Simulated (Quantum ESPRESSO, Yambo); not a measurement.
# Quasiparticle gap of CsI (Pm-3m) in Yambo, part 2 of 3

Aim: the G0W0 gap of CsI (Pm-3m) on PBE, step by step.

Quantum ESPRESSO 7.5 and Yambo 5.3.0; PBE and many-body steps on it, plane waves. Known limits of the many-body steps: not at the basis limit; no spin-orbit coupling.

So far. Step 2 (Ground state): The gap is indirect, with the least direct gap 0.09 eV higher. Step 3 (Bands along the symmetry lines): The gap is 3.887 eV, as in the run before at this level.

## (4) Empty states on the mesh, 4×4×4 mesh, 157 bands

Level of this step: DFT, PBE, plane waves, norm-conserving pseudopotentials (Quantum ESPRESSO).

The sums over transitions need many empty states on a uniform mesh; this step solves for them.

The input, pw.in:

```
&control
  calculation = 'nscf'
  prefix = 'x'
  outdir = 'o'
  pseudo_dir = 'pseudo'
/
&system
  ibrav = 0
  nat = 2
  ntyp = 2
  ecutwfc = 76.0
  nbnd = 157
  force_symmorphic = .true.
/
&electrons
  conv_thr = 1e-9
  electron_maxstep = 80
  diago_full_acc = .true.
  diago_thr_init = 5e-6
/
ATOMIC_SPECIES
  Cs 132.91 Cs.upf
  I 126.9 I.upf
CELL_PARAMETERS angstrom
  4.5667000000 0.0000000000 0.0000000000
  0.0000000000 4.5667000000 0.0000000000
  0.0000000000 0.0000000000 4.5667000000
ATOMIC_POSITIONS crystal
  Cs 0.0000000000 0.0000000000 0.0000000000
  I 0.5000000000 0.5000000000 0.5000000000
K_POINTS automatic
  4 4 4 0 0 0
```

Command:

```bash
$ OMP_NUM_THREADS=1 mpirun -n 4 pw.x -nk 4 -in pw.in > pw.out
```

Log:

```text
[banner, memory and clock lines left out]
Program PWSCF v.7.5 starts

     Atomic positions and unit cell read from directory:
     o/x.save/

     Message from routine setup:
     using ibrav=0 with symmetry is DISCOURAGED, use correct ibrav instead

     G-vector sticks info

     bravais-lattice index     =            0
     lattice parameter (alat)  =       8.6298  a.u.
     unit-cell volume          =     642.6937 (a.u.)^3
     number of atoms/cell      =            2
     number of atomic types    =            2
     number of electrons       =        34.00
     number of Kohn-Sham states=          157
     kinetic-energy cutoff     =      76.0000  Ry
     charge density cutoff     =     304.0000  Ry
     Exchange-correlation= PBE
                           (   1   4   3   4   0   0   0)

     celldm(1)=   8.629812  celldm(2)=   0.000000  celldm(3)=   0.000000
     celldm(4)=   0.000000  celldm(5)=   0.000000  celldm(6)=   0.000000

     crystal axes: (cart. coord. in units of alat)
               a(1) = (   1.000000   0.000000   0.000000 )
               a(2) = (   0.000000   1.000000   0.000000 )
               a(3) = (   0.000000   0.000000   1.000000 )

     reciprocal axes: (cart. coord. in units 2 pi/alat)
               b(1) = (  1.000000  0.000000  0.000000 )
               b(2) = (  0.000000  1.000000  0.000000 )
               b(3) = (  0.000000  0.000000  1.000000 )
     Pseudo is Norm-conserving + core correction, Zval =  9.0
     Generated using ONCVPSP code by D. R. Hamann
     Using radial grid of 2414 points,  8 beta functions with:
     Pseudo is Norm-conserving + core correction, Zval = 25.0
     Generated using ONCVPSP code by D. R. Hamann
     Using radial grid of 1188 points,  8 beta functions with:
     Cs                9.00   132.91000     Cs( 1.00)
     I                25.00   126.90000     I ( 1.00)

     48 Sym. Ops., with inversion, found

   Cartesian axes

     site n.     atom                  positions (alat units)
         1        Cs     tau(   1) = (   0.0000000   0.0000000   0.0000000  )
         2        I      tau(   2) = (   0.5000000   0.5000000   0.5000000  )

     number of k points=    10
                       cart. coord. in units 2pi/alat
        k(    1) = (   0.0000000   0.0000000   0.0000000), wk =   0.0312500
        k(    2) = (   0.0000000   0.0000000   0.2500000), wk =   0.1875000
        k(    3) = (   0.0000000   0.0000000  -0.5000000), wk =   0.0937500
[...]
k(    9) = (   0.2500000  -0.5000000  -0.5000000), wk =   0.1875000
        k(   10) = (  -0.5000000  -0.5000000  -0.5000000), wk =   0.0312500

     Dense  grid:    57555 G-vectors     FFT dimensions: (  48,  48,  48)

     The potential is recalculated from file :
     o/x.save/charge-density

     Starting wfcs are   18 randomized atomic wfcs +  139 random wfcs

     Band Structure Calculation

     End of band structure calculation

          k = 0.0000 0.0000 0.0000 (  7123 PWs)   bands (ev):

  -169.0728-115.9300-115.9300-115.9300 -38.3161 -38.3161 -38.3161 -38.3024
   -38.3024 -15.8789  -6.1663  -2.5761  -2.5761  -2.5761   4.4149   4.4149
     4.4149   8.3877   8.7083   8.7083  12.2976  12.2976  12.2976  14.7735
    14.7735  15.9352  15.9352  15.9352  16.8540  16.8540  16.8540  18.3279
[...]
[... 8 further rows ...]
[...]
70.9455  70.9456  71.3483  71.4613  71.4613

          k = 0.0000 0.0000 0.2500 (  7156 PWs)   bands (ev):

  -169.0728-115.9301-115.9300-115.9300 -38.3222 -38.3222 -38.3143 -38.3130
[...]
[... 8 further rows ...]
[...]
71.6306  71.6306  71.9773  72.0318  72.0512

          k = 0.0000 0.0000-0.5000 (  7224 PWs)   bands (ev):

  -169.0729-115.9302-115.9301-115.9301 -38.3354 -38.3354 -38.3275 -38.3273
[...]
38.3749  38.5163  39.2153  39.4885  40.0051  40.0051  40.6672  40.6672
     [... 8 further rows ...]
    70.7930  70.7930  70.8370  71.1224  71.4341  71.8787  72.2008  72.2330
    72.3418  72.3418  72.6305  72.6305  72.9211

          k = 0.0000 0.2500 0.2500 (  7179 PWs)   bands (ev):

     [... further k-points ...]

     highest occupied, lowest unoccupied level (ev):     4.5003    8.3877

     XML data file, pseudopotentials, collected wavefunctions
```

Elapsed: 38 s, on 4 MPI ranks of Arm Neoverse V1, shared host; peak memory 0.6 GiB; 2.5 min of CPU time.

Numbers from this step:

| Quantity | Value |
| --- | --- |
| gap | 3.887 eV |
| k of the valence top | 0, -0.5, -0.5 |
| k of the conduction bottom | 0, 0, 0 |
| least direct gap | 3.973 eV |
| k points computed | 10 |
| lowest point of the top converged band, above the valence top | 62.4554 eV |

On this mesh the gap is 3.887 eV.

## (5) Conversion and set-up

This step: Yambo 5.3.0; conversion and set-up on PBE, plane waves, norm-conserving pseudopotentials.

The states are converted to the many-body program's format and the q mesh is built.

Command:

```bash
$ (cd o/x.save; p2y > p2y.log; mv SAVE ../..); yambo > setup.log
```

Log:

```text
 Yambo, version 5.3.0

 [02] CORE Variables Setup
 =========================

  [02.01] Unit cells
  ==================

  Cell kind             :  CUB
  Atoms in the cell     :  Cs  I
  number of Cs atoms    :  1
  number of I  atoms    :  1

  List of atomic masses
  Mass of Cs    :  132.9100
  Mass of I     :  126.9000

  List of atomic coordinates    : [cc]
  Cs1       :  0.000000  0.000000  0.000000  order 1
  I1       :  4.314906  4.314906  4.314906  order 2

  Alat factors          :  8.629812  8.629812  8.629812 [a.u.]
  Direct lattice volume :  642.6937 [a.u.]
  Direct lattice vectors:  A[ 1 ]  A[ 2 ]  A[ 3 ]
   A[ 1 ]:  1.000000  0.000000  0.000000  [iru]
   8.629812  0.000000  0.000000  [cc]
   A[ 2 ]:  0.000000  1.000000  0.000000  [iru]
   0.000000  8.629812  0.000000  [cc]
   A[ 3 ]:  0.000000  0.000000  1.000000  [iru]
   0.000000  0.000000  8.629812  [cc]

  Recip. lattice volume :  0.385954 [a.u.]
  Recip. lattice vectors:  B[ 1 ]  B[ 2 ]  B[ 3 ]
   B[ 1 ]:  1.000000  0.000000  0.000000  [iku]
   0.728079  0.000000  0.000000  [cc]
   B[ 2 ]:  0.000000  1.000000  0.000000  [iku]
   0.000000  0.728079  0.000000  [cc]
   B[ 3 ]:  0.000000  0.000000  1.000000  [iku]
   0.000000  0.000000  0.728079  [cc]

  [02.02] Symmetries
  ==================

  Inversion symmetry    : yes
  Spatial inversion     : yes
  Inversion index       :  25
  K-space Time-reversal : no
  Magnetic symmetries   : no
  Group table correct   : yes
  Symmetries units      :  [cc]

   [S  1]:  1.000000  0.000000  0.000000  0.000000  1.000000  0.000000  0.000000  0.000000  1.000000
   [S  2]: -1.000000  0.000000  0.000000  0.000000 -1.000000  0.000000  0.000000  0.000000  1.000000
   [S  3]: -1.000000  0.000000  0.000000  0.000000  1.000000  0.000000  0.000000  0.000000 -1.000000
[...]
[... 36 further rows ...]
   [S 47]:  0.000000  1.000000  0.000000  0.000000  0.000000 -1.000000  1.000000  0.000000  0.000000
   [S 48]:  0.000000 -1.000000  0.000000  0.000000  0.000000  1.000000  1.000000  0.000000  0.000000

  [02.03] Reciprocal space
  ========================

  nG shells         :   480
  nG charge         :   57555
  nG WFs            :   8816
  nC WFs            :   7224
  G-vecs. in first 48 shells:  [ Number ]
     1    7   19   27   33   57   81   93  123
    147   171   179   203   251   257   305   341   365
    389   437   461   485   515   587   619   691   739
[...]
1575  1647  1743
  ...
  Shell energy in first 48 shells:  [ mHa ]
[...]
8481.59      8746.63      9011.68      9276.73      9541.78      9806.83      10071.9      10602.0      10867.0
    11132.1      11397.1      11662.2      11927.2      12192.3      12722.4      12987.4      13252.5      13517.5
    13782.6      14047.6      14312.7
  ...

  [02.04] K-grid lattice
  ======================

  Compatible Grid is   : 3D
[...]
BZ  K-points                                      :   64

  K/Q-points units:
  rlu = crystal or reduced units; cc = cartesian coordinates; iku = interal k-units

  K [ 1]         [rlu]:  0.000000  0.000000  0.000000
         WF components:   7123
  K [ 2]         [rlu]:  0.000000  0.000000  0.250000
         WF components:   7156
  K [ 3]         [rlu]:  0.000000  0.000000 -0.500000
         WF components:   7224
[...]
K [ 8]         [rlu]:  0.250000  0.250000 -0.500000
[...]
K [ 9]         [rlu]:  0.250000 -0.500000 -0.500000
         WF components:   7180
  K [10]         [rlu]: -0.500000 -0.500000 -0.500000
         WF components:   7208

  [02.05] Energies & Occupations
  ==============================

  [X] === General ===
  [X] Electronic Temperature                        :  0.000000  0.000000 [eV K]
  [X] Bosonic    Temperature                        :  0.000000  0.000000 [eV K]
  [X] Finite Temperature mode                       : no
  [X] El. density                                   :  0.35700E+24 [cm-3]
  [X] Fermi Level                                   :  4.500338 [eV]

  [X] === Gaps and Widths ===
  [X] Conduction Band Min                           :  3.887360 [eV]
  [X] Valence Band Max                              :  0.000000 [eV]
  [X] Filled Bands                                  :  17
  [X] Empty Bands                                   :   18  157
  [X] Direct Gap                                    :  3.972814 [eV]
  [X] Direct Gap localized at k                     :  1
  [X] Indirect Gap                                  :  3.887360 [eV]
  [X] Indirect Gap between kpts                     :   6   1
  [X] Last valence band width                       :  1.295029 [eV]
  [X] 1st conduction band width                     :  3.311567 [eV]

  E @ K [ 1]:  [eV]
  -173.5731 -120.4303 -120.4303 -120.4303  -42.8164  -42.8164  -42.8164  -42.8027
  -42.80275 -20.37925 -10.66662  -7.07644  -7.07644  -7.07644  -0.08545  -0.08545
   -0.08545   3.88736   4.20800   4.20800   7.79727   7.79727   7.79727  10.27317
[...]
occ @ K [ 1]
[...]
E @ K [ 2]:  [eV]
[...]
occ @ K [ 2]
[...]
E @ K [ 3]:  [eV]
[...]
occ @ K [ 3]
[...]
E @ K [ 8]:  [eV]
[...]
occ @ K [ 8]
[...]
E @ K [ 9]:  [eV]
[...]
occ @ K [ 9]
[...]
E @ K [10]:  [eV]
[...]
occ @ K [10]
[...]
0.000000  0.000000  0.000000  0.000000  0.000000  0.000000  0.000000  0.000000
   0.000000  0.000000  0.000000  0.000000  0.000000  0.000000  0.000000  0.000000

 [03] Transferred momenta grid and indexing
 ==========================================

 IBZ Q-points                                      :  10
 BZ  Q-points                                      :   64

 K/Q-points units:
 rlu = crystal or reduced units; cc = cartesian coordinates; iku = interal k-units

 Q [ 1]         [rlu]:  0.000000  0.000000  0.000000
 Q [ 2]         [rlu]:  0.000000  0.000000  0.250000
 Q [ 3]         [rlu]:  0.000000  0.000000 -0.500000
[...]
Q [ 8]         [rlu]:  0.250000  0.250000 -0.500000
 Q [ 9]         [rlu]:  0.250000 -0.500000 -0.500000
 Q [10]         [rlu]: -0.500000 -0.500000 -0.500000

  [03.01] X indexes
  =================

   [03.01.01] Sigma indexes
   ========================

 [06] Game Over & Game summary
```

[end of part 2 of 3]

[Paths, hosts, dates, memory and timing lines, banners, echoed tables and standing remarks are left out of the program output.]

[Logs are printed without paths, hosts, clocks, repeated set-up lines and the standing remarks that a program may print on its own settings, such as how far it seeks lower states.]

[Runs of the session that timed out or met a known fault of the program may be left out.]

[Hosts, paths, dates, database ids (printed as entryN), source tags and the programs' standing remarks are cut or masked in the printed files.]
